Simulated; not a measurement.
# Static equation of state of fluorite-type LuH2, an end member of the LuH2–ScH2 series (96 atoms)

The cell holds 96 atoms: 32 Lu and 64 H. Its edges and angles: a = 10.078 Å, b = 10.078 Å, c = 10.077 Å, α = 90.0°, β = 90.0°, γ = 90.0°. It derives from LuH2 (fluorite-type), repeated 2×2×2. The starting structure: Fluorite-type LuH2, 2 x 2 x 2 conventional cells, 0 of 32 Lu sites given to Sc at random (x = 0.000), lattice by Vegard's rule (a = 5.033 Å); not relaxed, displaced by a Gaussian of 0.02 Å.

Calculated with an electronic-structure code: Kohn-Sham DFT, PBE, PAW (set soft_2), plane waves; cutoff 420 eV, Γ point, fermi-dirac smearing of 0.05 eV. Cell and atoms were relaxed first, to V0 = 10.661 Å³ an atom at a residual P0 = -0.005 GPa. The cell was then scaled evenly, and the atoms were relaxed at each volume.

| volume (Å³/atom) | pressure (GPa) |
| --- | --- |
| 9.5948 | 11.68 |
| 10.021 | ? |
| 10.341 | 2.935 |
| 10.981 | -2.533 |
| 11.301 | -4.717 |

**Question.** Fit the third-order Birch–Murnaghan equation to the rows given and interpolate to the withheld row.

**Working.**

Take the Eulerian strain f = ½[(V0/V)^(2/3) − 1] and the normalised pressure F = (P − P0) / [3f(1 + 2f)^(5/2)]. The third-order Birch–Murnaghan equation is then the line F = B0 + (3/2)B0(B′ − 4) f, so u = f and v = F.

```
      u = f  v = F (GPa)
  0.0363831      89.8183
  0.0102568      90.8254
-0.00975641      90.7122
 -0.0190506      90.8481
```

With n = 4: mean u = 0.00445822, mean v = 90.5510, Σ(u − ū)² = 0.0018075, Σ(u − ū)(v − v̄) = -0.031077. Slope b = -0.031077 / 0.0018075 = -17.193; intercept a = v̄ − b ū = 90.628.

So B0 = a = 90.6 GPa and B′ = 4 + 2b/(3a) = 3.87. At the withheld volume f = 0.02106, F = a + b f = 90.27 GPa, and P = P0 + 3f(1 + 2f)^(5/2) F.

Prediction at 10.021: 6.316 GPa. The run gave 6.324 GPa, so the fit is low by 0.0084 GPa (0.13 % of the value).

Among the rows given, the largest miss of the fit is at 9.5948, by 0.024 GPa (0.15 % of the range of the table).

Limits: Static cells at zero temperature; the cell shape is held. The program notes that the SCF threshold of these relaxations is loose for the stress. Only the Γ point is sampled, in a cell whose shortest periodic width is 10 Å, which is coarse for a cell with partly filled levels.

Wall times in the study that this comes from, which may hold more runs than are used here (PBE, LuH2, 96 atoms, k-mesh 1×1×1, cutoff 420 eV), all on 4 threads of AMD EPYC 9R45 (Zen 5), shared host:

| run | runs | wall time |
| --- | --- | --- |
| SCF and DOS | 1 | 11 s |
| relaxation of atoms | 5 | 13 to 16 s each |

[Logs are printed without paths, hosts, clocks, repeated set-up lines and the standing remarks that a program may print on its own settings, such as how far it seeks lower states.]

[Hosts, paths, dates, database ids (printed as entryN), source tags and the programs' standing remarks are cut or masked in the printed files.]
